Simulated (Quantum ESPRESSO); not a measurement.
# Angle-resolved view of bilayer P, part 6 of 11

Wanted: the bands by layer, the work function or ionisation potential, and valence spectra of bilayer P.

Quantum ESPRESSO 7.5; DFT, PBE, plane waves, ultrasoft GBRV pseudopotentials, scalar-relativistic.

So far. Step 2 (The crystal that the slab is cut from: self-consistent …): The run ends at a pressure of 2.06 GPa, with forces up to 0.11 eV/Å. Step 4 (Projected DOS and spectra): The DOS rests on a finite mesh, so a small value at the Fermi level is uncertain. At the Fermi level the DOS is 0.17 states/eV a cell, a small value.

## (8) Projected DOS and spectra

projwfc.x splits the states by atom and shell, which the spectra need, since each shell has its own cross section.

The input, projwfc.in:

```
&projwfc
  prefix = 'pes'
  outdir = './tmp'
  filpdos = 'pes'
  ngauss = 0
  degauss = 0.00882
  DeltaE = 0.05
  Emin = -28.77
  Emax = 13.23
/
```

Launch:

```
$ OMP_NUM_THREADS=1 mpirun -n 8 projwfc.x -in projwfc.in > projwfc.out
```

The program printed:

```text
[banner, memory and clock lines left out]
Program PROJWFC v.7.5 starts

          URL

     ./tmp/pes.save/

     IMPORTANT: XC functional enforced from input :
     Exchange-correlation= PBE
                           (   1   4   3   4   0   0   0)
     Any further DFT definition will be discarded
     Please, verify this is what you really want

     negative rho (up, down):  3.132E-04 0.000E+00

     Gaussian broadening (read from input): ngauss,degauss=   0    0.008820

     Calling projwave ....
     one sub-group per band group will be used

     linear algebra parallelized on   4 procs

  Problem Sizes
  natomwfc =           32
  nx       =           16
  nbnd     =           30
  nkstot   =           20
  npwx     =         1194
  nkb      =          144

     Atomic states used for projection
     (read from pseudopotential files):

     state #   1: atom   1 (P  ), wfc  1 (l=0 m= 1)
     state #   2: atom   1 (P  ), wfc  2 (l=1 m= 1)
     state #   3: atom   1 (P  ), wfc  2 (l=1 m= 2)
     state #   4: atom   1 (P  ), wfc  2 (l=1 m= 3)
     state #   5: atom   2 (P  ), wfc  1 (l=0 m= 1)
     state #   6: atom   2 (P  ), wfc  2 (l=1 m= 1)
     state #   7: atom   2 (P  ), wfc  2 (l=1 m= 2)
     state #   8: atom   2 (P  ), wfc  2 (l=1 m= 3)
     state #   9: atom   3 (P  ), wfc  1 (l=0 m= 1)
     state #  10: atom   3 (P  ), wfc  2 (l=1 m= 1)
     state #  11: atom   3 (P  ), wfc  2 (l=1 m= 2)
     state #  12: atom   3 (P  ), wfc  2 (l=1 m= 3)
     state #  13: atom   4 (P  ), wfc  1 (l=0 m= 1)
     state #  14: atom   4 (P  ), wfc  2 (l=1 m= 1)
     state #  15: atom   4 (P  ), wfc  2 (l=1 m= 2)
     state #  16: atom   4 (P  ), wfc  2 (l=1 m= 3)
[...]
state #  25: atom   7 (P  ), wfc  1 (l=0 m= 1)
     state #  26: atom   7 (P  ), wfc  2 (l=1 m= 1)
     state #  27: atom   7 (P  ), wfc  2 (l=1 m= 2)
     state #  28: atom   7 (P  ), wfc  2 (l=1 m= 3)
     state #  29: atom   8 (P  ), wfc  1 (l=0 m= 1)
     state #  30: atom   8 (P  ), wfc  2 (l=1 m= 1)
     state #  31: atom   8 (P  ), wfc  2 (l=1 m= 2)
     state #  32: atom   8 (P  ), wfc  2 (l=1 m= 3)

 k =   0.0000000000  0.0000000000  0.0000000000
==== e(   1) =   -14.54339 eV ====
     psi = 0.123*[#   9]+0.123*[#  13]+0.123*[#  17]+0.123*[#  21]+0.105*[#   1]
          +0.105*[#   5]+0.105*[#  25]+0.105*[#  29]+0.012*[#   2]+0.012*[#   6]
          +0.012*[#  26]+0.012*[#  30]+0.005*[#  10]+0.005*[#  14]+0.005*[#  18]
          +0.005*[#  22]+0.003*[#  11]+0.003*[#  15]+0.003*[#  19]+0.003*[#  23]
          +0.002*[#   3]+0.002*[#   7]+0.002*[#  27]+0.002*[#  31]
    |psi|^2 = 0.998
==== e(   2) =   -14.42220 eV ====
     psi = 0.113*[#   1]+0.113*[#   5]+0.113*[#  25]+0.113*[#  29]+0.099*[#   9]
          +0.099*[#  13]+0.099*[#  17]+0.099*[#  21]+0.021*[#  10]+0.021*[#  14]
          +0.021*[#  18]+0.021*[#  22]+0.010*[#   2]+0.010*[#   6]+0.010*[#  26]
          +0.010*[#  30]+0.003*[#   3]+0.003*[#   7]+0.003*[#  27]+0.003*[#  31]
          +0.003*[#  11]+0.003*[#  15]+0.003*[#  19]+0.003*[#  23]
    |psi|^2 = 0.998
==== e(   3) =   -11.98432 eV ====
     psi = 0.105*[#   1]+0.105*[#   5]+0.105*[#  25]+0.105*[#  29]+0.088*[#   9]
          +0.088*[#  13]+0.088*[#  17]+0.088*[#  21]+0.019*[#  10]+0.019*[#  14]
          +0.019*[#  18]+0.019*[#  22]+0.016*[#   3]+0.016*[#   7]+0.016*[#  27]
          +0.016*[#  31]+0.014*[#  11]+0.014*[#  15]+0.014*[#  19]+0.014*[#  23]
          +0.008*[#   2]+0.008*[#   6]+0.008*[#  26]+0.008*[#  30]
    |psi|^2 = 0.994
==== e(   4) =   -11.69500 eV ====
     psi = 0.105*[#   9]+0.105*[#  13]+0.105*[#  17]+0.105*[#  21]+0.096*[#   1]
          +0.096*[#   5]+0.096*[#  25]+0.096*[#  29]+0.018*[#  11]+0.018*[#  15]
          +0.018*[#  19]+0.018*[#  23]+0.016*[#   3]+0.016*[#   7]+0.016*[#  27]
          +0.016*[#  31]+0.010*[#   2]+0.010*[#   6]+0.010*[#  26]+0.010*[#  30]
          +0.003*[#  10]+0.003*[#  14]+0.003*[#  18]+0.003*[#  22]
    |psi|^2 = 0.993
==== e(   5) =    -8.28398 eV ====
     psi = 0.090*[#   9]+0.090*[#  13]+0.090*[#  17]+0.090*[#  21]+0.082*[#   1]
          +0.082*[#   5]+0.082*[#  25]+0.082*[#  29]+0.025*[#  11]+0.025*[#  15]
          +0.025*[#  19]+0.025*[#  23]+0.022*[#   3]+0.022*[#   7]+0.022*[#  27]
          +0.022*[#  31]+0.016*[#   2]+0.016*[#   6]+0.016*[#  26]+0.016*[#  30]
          +0.013*[#  10]+0.013*[#  14]+0.013*[#  18]+0.013*[#  22]
    |psi|^2 = 0.992
==== e(   6) =    -8.21477 eV ====
     psi = 0.086*[#   1]+0.086*[#   5]+0.086*[#  25]+0.086*[#  29]+0.083*[#   9]
          +0.083*[#  13]+0.083*[#  17]+0.083*[#  21]+0.023*[#   3]+0.023*[#   7]
[...]
+0.016*[#   2]+0.016*[#   6]+0.016*[#  26]+0.016*[#  30]
    |psi|^2 = 0.993
==== e(   7) =    -5.47223 eV ====
     psi = 0.137*[#  10]+0.137*[#  14]+0.137*[#  18]+0.137*[#  22]+0.064*[#   2]
[...]
+0.002*[#  11]+0.002*[#  15]+0.002*[#  19]+0.002*[#  23]
    |psi|^2 = 0.981
==== e(   8) =    -4.91200 eV ====
     psi = 0.110*[#   2]+0.110*[#   6]+0.110*[#  26]+0.110*[#  30]+0.062*[#  11]
[...]
+0.005*[#   9]+0.005*[#  13]+0.005*[#  17]+0.005*[#  21]
    |psi|^2 = 0.976
==== e(   9) =    -4.14505 eV ====
     psi = 0.113*[#  11]+0.113*[#  15]+0.113*[#  19]+0.113*[#  23]+0.065*[#   2]
[...]
|psi|^2 = 0.981
==== e(  10) =    -4.02983 eV ====
     psi = 0.087*[#   1]+0.087*[#   5]+0.087*[#  25]+0.087*[#  29]+0.084*[#   9]
[...]
+0.008*[#   2]+0.008*[#   6]+0.008*[#  26]+0.008*[#  30]
    |psi|^2 = 0.992
==== e(  11) =    -3.76303 eV ====
     psi = 0.128*[#   3]+0.128*[#   7]+0.128*[#  27]+0.128*[#  31]+0.048*[#  11]
[...]
+0.004*[#   1]+0.004*[#   5]+0.004*[#  25]+0.004*[#  29]
    |psi|^2 = 0.979
==== e(  12) =    -3.61484 eV ====
     psi = 0.091*[#   9]+0.091*[#  13]+0.091*[#  17]+0.091*[#  21]+0.090*[#   1]
[...]
+0.007*[#  10]+0.007*[#  14]+0.007*[#  18]+0.007*[#  22]
    |psi|^2 = 0.994
==== e(  13) =    -2.92591 eV ====
     psi = 0.132*[#  12]+0.132*[#  16]+0.132*[#  20]+0.132*[#  24]+0.113*[#   4]
          +0.113*[#   8]+0.113*[#  28]+0.113*[#  32]
    |psi|^2 = 0.981
==== e(  14) =    -2.83261 eV ====
     psi = 0.130*[#   4]+0.130*[#   8]+0.130*[#  28]+0.130*[#  32]+0.115*[#  12]
          +0.115*[#  16]+0.115*[#  20]+0.115*[#  24]
    |psi|^2 = 0.980
==== e(  15) =    -1.47681 eV ====
     psi = 0.132*[#   3]+0.132*[#   7]+0.132*[#  27]+0.132*[#  31]+0.074*[#  11]
[...]
+0.002*[#   9]+0.002*[#  13]+0.002*[#  17]+0.002*[#  21]
    |psi|^2 = 0.978
==== e(  16) =    -1.23368 eV ====
     psi = 0.130*[#   4]+0.130*[#   8]+0.130*[#  28]+0.130*[#  32]+0.111*[#  12]
          +0.111*[#  16]+0.111*[#  20]+0.111*[#  24]
    |psi|^2 = 0.965
[...]
+0.113*[#   8]+0.113*[#  28]+0.113*[#  32]
[...]
+0.003*[#   1]+0.003*[#   5]+0.003*[#  25]+0.003*[#  29]
[...]
+0.001*[#   9]+0.001*[#  13]+0.001*[#  17]+0.001*[#  21]
[...]
+0.003*[#   1]+0.003*[#   5]+0.003*[#  25]+0.003*[#  29]
[...]
+0.013*[#   3]+0.013*[#   7]+0.013*[#  27]+0.013*[#  31]
[...]
+0.111*[#   8]+0.111*[#  28]+0.111*[#  32]
[...]
+0.117*[#  16]+0.117*[#  20]+0.117*[#  24]
[...]
+0.001*[#  15]+0.001*[#  19]+0.001*[#  23]
[...]
psi = 0.002*[#  11]+0.002*[#  15]+0.002*[#  19]+0.002*[#  23]
[...]
k =   0.0000000000  0.1650622616  0.0000000000
[...]
+0.002*[#  27]+0.002*[#  31]
[...]
+0.002*[#  19]+0.002*[#  23]
[...]
+0.005*[#  20]+0.005*[#  24]
[...]
+0.003*[#  18]+0.003*[#  22]
[...]
+0.002*[#  20]+0.002*[#  24]
[...]
+0.003*[#  28]+0.003*[#  32]
[...]
+0.001*[#   8]+0.001*[#  28]+0.001*[#  32]
[...]
+0.001*[#  28]+0.001*[#  32]
[...]
+0.001*[#  20]+0.001*[#  24]
[...]
+0.002*[#  28]+0.002*[#  32]
[...]
+0.003*[#   6]+0.003*[#  26]+0.003*[#  30]
[...]
+0.004*[#  13]+0.004*[#  17]+0.004*[#  21]
[...]
+0.001*[#  16]+0.001*[#  20]+0.001*[#  24]
[...]
+0.001*[#   8]+0.001*[#  28]+0.001*[#  32]
[...]
+0.003*[#  13]+0.003*[#  17]+0.003*[#  21]
[...]
+0.001*[#  19]+0.001*[#  23]
[...]
+0.003*[#  14]+0.003*[#  18]+0.003*[#  22]
[...]
+0.003*[#   6]+0.003*[#  26]+0.003*[#  30]
[...]
+0.001*[#  18]+0.001*[#  22]
[...]
+0.001*[#   6]+0.001*[#  26]+0.001*[#  30]
[...]
psi = 0.002*[#  11]+0.002*[#  15]+0.002*[#  19]+0.002*[#  23]
[...]
k =   0.0000000000  0.3301245233  0.0000000000
[...]
+0.001*[#  27]+0.001*[#  31]
[...]
+0.002*[#  19]+0.002*[#  23]
[...]
+0.006*[#  26]+0.006*[#  30]
[...]
+0.003*[#  18]+0.003*[#  22]
[...]
+0.006*[#  19]+0.006*[#  23]
[...]
+0.012*[#  21]
[...]
+0.014*[#  29]
[...]
k =   0.0000000000  0.4951867849  0.0000000000
[...]
k =   0.0000000000 -0.6602490466  0.0000000000
[...]
k =   0.1666666667  0.0000000000  0.0000000000
[...]
+0.115*[#  16]+0.115*[#  20]+0.115*[#  24]
[...]
+0.002*[#  19]+0.002*[#  22]+0.002*[#  23]
[...]
k =   0.1666666667  0.1650622616  0.0000000000
[...]
+0.002*[#   8]+0.002*[#  28]+0.002*[#  32]
[...]
+0.003*[#   7]+0.003*[#  27]+0.003*[#  31]
[...]
+0.001*[#   5]+0.001*[#  25]+0.001*[#  29]
[...]
psi = 0.085*[#   2]+0.085*[#   6]+0.085
[... cut ...]
 5]+0.012*[#  25]+0.012*[#  29]
[...]
+0.003*[#   5]+0.003*[#  25]+0.003*[#  29]
[...]
+0.002*[#   7]+0.002*[#  27]+0.002*[#  31]
[...]
+0.001*[#   5]+0.001*[#  25]+0.001*[#  29]
[...]
k =   0.3333333333 -0.6602490466  0.0000000000
[...]
+0.008*[#  10]+0.008*[#  14]+0.008*[#  18]+0.008*[#  22]
[...]
+0.008*[#  10]+0.008*[#  14]+0.008*[#  18]+0.008*[#  22]
[...]
+0.010*[#   2]+0.010*[#   6]+0.010*[#  26]+0.010*[#  30]
[...]
+0.010*[#   2]+0.010*[#   6]+0.010*[#  26]+0.010*[#  30]
[...]
+0.009*[#  20]+0.009*[#  24]
[...]
+0.008*[#  28]+0.008*[#  32]
[...]
+0.008*[#  28]+0.008*[#  32]
[...]
+0.004*[#  27]+0.004*[#  31]
[...]
psi = 0.073*[#   2]+0.073*[#   6]+0.073*[#  26]+0.073*[#  30]+0.049*[#  10]
[...]
+0.004*[#  27]+0.004*[#  31]
    |psi|^2 = 0.854
==== e(  23) =     3.25629 eV ====
     psi = 0.071*[#  10]+0.071*[#  14]+0.071*[#  18]+0.071*[#  22]+0.052*[#   2]
[...]
+0.011*[#  12]+0.011*[#  16]+0.011*[#  20]+0.011*[#  24]
    |psi|^2 = 0.717
==== e(  24) =     3.25629 eV ====
     psi = 0.071*[#  10]+0.071*[#  14]+0.071*[#  18]+0.071*[#  22]+0.052*[#   2]
[...]
+0.011*[#  12]+0.011*[#  16]+0.011*[#  20]+0.011*[#  24]
    |psi|^2 = 0.717
==== e(  25) =     3.72230 eV ====
     psi = 0.058*[#  11]+0.058*[#  15]+0.058*[#  19]+0.058*[#  23]+0.051*[#   3]
[...]
+0.001*[#  25]+0.001*[#  29]
    |psi|^2 = 0.777
==== e(  26) =     3.72230 eV ====
     psi = 0.058*[#  11]+0.058*[#  15]+0.058*[#  19]+0.058*[#  23]+0.051*[#   3]
[...]
+0.001*[#  25]+0.001*[#  29]
    |psi|^2 = 0.777
==== e(  27) =     4.10868 eV ====
     psi = 0.051*[#  11]+0.051*[#  15]+0.051*[#  19]+0.051*[#  23]+0.050*[#   3]
[...]
+0.016*[#  10]+0.016*[#  14]+0.016*[#  18]+0.016*[#  22]
    |psi|^2 = 0.742
==== e(  28) =     4.10869 eV ====
     psi = 0.051*[#  11]+0.051*[#  15]+0.051*[#  19]+0.051*[#  23]+0.050*[#   3]
          +0.050*[#   7]+0.050*[#  27]+0.050*[#  31]+0.026*[#  12]+0.026*[#  16]
          +0.026*[#  20]+0.026*[#  24]+0.025*[#   4]+0.025*[#   8]+0.025*[#  28]
          +0.025*[#  32]+0.018*[#   2]+0.018*[#   6]+0.018*[#  26]+0.018*[#  30]
          +0.016*[#  10]+0.016*[#  14]+0.016*[#  18]+0.016*[#  22]
    |psi|^2 = 0.742
==== e(  29) =     5.69917 eV ====
     psi = 0.041*[#  11]+0.041*[#  15]+0.041*[#  19]+0.041*[#  23]+0.036*[#   4]
          +0.036*[#   8]+0.036*[#  28]+0.036*[#  32]+0.034*[#  12]+0.034*[#  16]
          +0.034*[#  20]+0.034*[#  24]+0.033*[#   3]+0.033*[#   7]+0.033*[#  27]
          +0.033*[#  31]+0.012*[#   2]+0.012*[#   6]+0.012*[#  26]+0.012*[#  30]
          +0.008*[#  10]+0.008*[#  14]+0.008*[#  18]+0.008*[#  22]+0.006*[#   1]
          +0.006*[#   5]+0.006*[#  25]+0.006*[#  29]+0.002*[#   9]+0.002*[#  13]
          +0.002*[#  17]+0.002*[#  21]
    |psi|^2 = 0.684
==== e(  30) =     5.69938 eV ====
     psi = 0.041*[#  11]+0.041*[#  15]+0.
```

The job ended after 1.5 s (8 MPI ranks of Arm Neoverse N1, shared host; 11 s of CPU time).

This step gave:

```
zero of energy                                 : valence-band maximum
gap from the DOS mesh                          : 0.252 eV
share of occupied states in no projected shell : 0.0155 of the occupied states in the window
```

The DOS has structure finer than the step of the table below, so its rows give means over 0.5 eV, whole bins alone (the curve runs from -16.0 to 2.41 eV). Peaks (eV: height): total -5.49: 6.07, -3.89: 7.78, -2.99: 5.11, -2.19: 6, -1.69: 7.44, 1.61: 6.7, 2.11: 9.13; P 3p -5.49: 5.51, -3.89: 6.75, -2.99: 4.54, -2.19: 4.96, -1.69: 6.26, 1.61: 5.03, 2.11: 6.79; P 3s -14.79: 2.11, -14.19: 1.83, -13.49: 2.25, -12.89: 3.52, -12.29: 2.67, -10.09: 2.83, -9.59: 3.16.

The DOS by E, zero at the valence-band maximum; means over each step; values in states/eV/cell:

| E (eV) | total | P 3p | P 3s |
| --- | --- | --- | --- |
| -15.5 | 1.09 | 0.177 | 0.915 |
| -15.0 | 1.67 | 0.382 | 1.29 |
| -14.5 | 1.45 | 0.375 | 1.07 |
| -14.0 | 1.85 | 0.523 | 1.33 |
| -13.5 | 2.39 | 0.637 | 1.74 |
| -13.0 | 2.77 | 0.713 | 2.05 |
| -12.5 | 2.95 | 0.772 | 2.17 |
| -12.0 | 1.12 | 0.292 | 0.821 |
| -11.5 | 0.803 | 0.246 | 0.553 |
| -11.0 | 0.694 | 0.252 | 0.436 |
| -10.5 | 0.986 | 0.388 | 0.587 |
| -10.0 | 3.36 | 1.27 | 2.06 |
| -9.5 | 3.46 | 1.31 | 2.12 |
| -9.0 | 1.88 | 0.802 | 1.06 |
| -8.5 | 1.33 | 0.562 | 0.754 |
| -8.0 | 1.46 | 0.704 | 0.737 |
| -7.5 | 0.233 | 0.118 | 0.112 |
| -7.0 | 1.49 | 0.865 | 0.608 |
| -6.5 | 2.31 | 1.94 | 0.339 |
| -6.0 | 3.40 | 3.15 | 0.194 |
| -5.5 | 5.11 | 4.53 | 0.492 |
| -5.0 | 4.00 | 3.31 | 0.614 |
| -4.5 | 3.52 | 2.89 | 0.569 |
| -4.0 | 4.93 | 4.26 | 0.578 |
| -3.5 | 4.82 | 4.30 | 0.413 |
| -3.0 | 3.95 | 3.49 | 0.379 |
| -2.5 | 3.70 | 3.17 | 0.412 |
| -2.0 | 5.15 | 4.29 | 0.724 |
| -1.5 | 4.92 | 4.13 | 0.662 |
| -1.0 | 2.40 | 2.03 | 0.298 |
| -0.5 | 0.553 | 0.470 | 0.0632 |
| 0.0 | 0.263 | 0.225 | 0.0272 |
| 0.5 | 1.00 | 0.781 | 0.133 |
| 1.0 | 3.88 | 2.76 | 0.608 |
| 1.5 | 4.77 | 3.49 | 0.663 |
| 2.0 | 6.05 | 4.47 | 0.656 |

This run's widths, added to any smearing of the DOS itself: Gaussian 0.35 eV, Lorentzian 0.05 eV plus 0.05 an eV of depth. Intensity against binding energy, zero at the valence-band maximum; values in % of the maximum within 13 eV:

| binding energy (eV) | 21.2 eV | 40.8 eV | 60 eV | 1486.7 eV | 9251.7 eV |
| --- | --- | --- | --- | --- | --- |
| -1.0 | 0.978 | 1.17 | 1.12 | 1.11 | 0.794 |
| -0.5 | 1.43 | 1.62 | 1.57 | 1.49 | 1.02 |
| 0.0 | 5.82 | 5.72 | 5.79 | 4.68 | 2.69 |
| 0.5 | 13.9 | 13.8 | 13.9 | 11.4 | 6.69 |
| 1.0 | 45.1 | 44.7 | 44.9 | 37.1 | 21.8 |
| 1.5 | 84.3 | 84.8 | 84.8 | 71.1 | 42.8 |
| 2.0 | 88.3 | 90.3 | 90.3 | 74.9 | 45.5 |
| 2.5 | 70.1 | 69.7 | 70.4 | 54.6 | 30.6 |
| 3.0 | 74.8 | 71.4 | 72.9 | 54.7 | 28.6 |
| 3.5 | 88.0 | 82.5 | 84.8 | 63.2 | 32.5 |
| 4.0 | 85.2 | 83.8 | 84.7 | 67.6 | 38.6 |
| 4.5 | 63.6 | 66.2 | 65.5 | 57.0 | 36.0 |
| 5.0 | 70.6 | 72.8 | 72.1 | 62.3 | 38.9 |
| 5.5 | 81.7 | 78.6 | 79.7 | 62.5 | 34.1 |
| 6.0 | 62.1 | 57.8 | 59.4 | 44.1 | 22.2 |
| 6.5 | 41.6 | 44.1 | 43.2 | 39.5 | 25.9 |
| 7.0 | 22.6 | 32.7 | 29.1 | 36.7 | 31.0 |
| 7.5 | 11.9 | 20.6 | 17.6 | 25.2 | 22.8 |
| 8.0 | 16.5 | 32.8 | 27.1 | 42.4 | 39.9 |
| 8.5 | 17.7 | 39.0 | 31.6 | 52.1 | 50.1 |
| 9.0 | 21.1 | 48.8 | 39.1 | 66.6 | 64.7 |
| 9.5 | 27.6 | 67.5 | 53.5 | 94.1 | 92.5 |
| 10.0 | 26.3 | 66.6 | 52.6 | 93.0 | 91.7 |
| 10.5 | 14.6 | 39.6 | 31.3 | 55.4 | 54.7 |
| 11.0 | 7.28 | 27.5 | 21.5 | 39.1 | 38.9 |
| 11.5 | - | 29.4 | 22.6 | 42.7 | 43.0 |
| 12.0 | - | 41.6 | 31.5 | 61.5 | 62.6 |
| 12.5 | - | 62.2 | 47.0 | 92.5 | 94.4 |
| 13.0 | - | 62.8 | 47.4 | 93.4 | 95.4 |
| 13.5 | - | 54.8 | 41.4 | 81.3 | 83.0 |
| 14.0 | - | 47.7 | 36.0 | 70.9 | 72.3 |
| 14.5 | - | 41.5 | 31.2 | 62.2 | 63.7 |
| 15.0 | - | 36.5 | 27.2 | 55.3 | 57.0 |
| 15.5 | - | 24.8 | 18.4 | 38.0 | 39.4 |

Maxima picked by a test of local sharpness, so broad peaks and shoulders can be missing; peaks within 0.45 eV of a curve's cut are left out. Valence peaks, by row:

| photon energy (eV) | binding energy (eV) | height (% of the maximum within 13 eV) | main shell | its share (%) |
| --- | --- | --- | --- | --- |
| 21.2 | 9.661 | 28.84 | P 3p | 76.48 |
| 21.2 | 5.411 | 83.03 | P 3p | 97.32 |
| 21.2 | 3.761 | 100 | P 3p | 97.56 |
| 21.2 | 1.711 | 98.89 | P 3p | 96.84 |
| 40.8 | 12.76 | 65.89 | P 3s | 84 |
| 40.8 | 9.711 | 71.58 | P 3s | 75.19 |
| 40.8 | 5.311 | 81.86 | P 3p | 76.44 |
| 40.8 | 3.761 | 96.28 | P 3p | 80.65 |
| 40.8 | 1.711 | 100 | P 3p | 76.33 |
| 60 | 12.76 | 49.72 | P 3s | 76.75 |
| 60 | 9.711 | 56.58 | P 3s | 65.6 |
| 60 | 5.361 | 82.16 | P 3p | 84.4 |
| 60 | 3.761 | 97.97 | P 3p | 86.89 |
| 60 | 1.711 | 100 | P 3p | 83.68 |
| 1487 | 12.76 | 97.92 | P 3s | 93.77 |
| 1487 | 9.711 | 100 | P 3s | 89.7 |
| 1487 | 5.261 | 68 | P 3p | 52.81 |
| 1487 | 3.811 | 76.49 | P 3p | 57.99 |
| 1487 | 1.711 | 84 | P 3p | 52.12 |
| 9252 | 12.76 | 100 | P 3s | 98.95 |
| 9252 | 9.711 | 98.46 | P 3s | 98.2 |
| 9252 | 6.911 | 31.77 | P 3s | 94.1 |
| 9252 | 5.211 | 41.06 | P 3s | 85.26 |
| 9252 | 3.811 | 42.3 | P 3s | 81.95 |
| 9252 | 2.961 | 28.73 | P 3s | 80.22 |
| 9252 | 1.711 | 50.94 | P 3s | 85.21 |

(Continued in part 7 of 11.)

[Logs are printed without paths, hosts, clocks, repeated set-up lines and the standing remarks that a program may print on its own settings, such as how far it seeks lower states.]

[Hosts, paths, dates, database ids (printed as entryN), source tags and the programs' standing remarks are cut or masked in the printed files.]

[Maps of the electrostatic potential energy from the unnamed code leave out the sawtooth potential of an applied field or a dipole correction, so their vacuum need not be flat; work functions include it.]
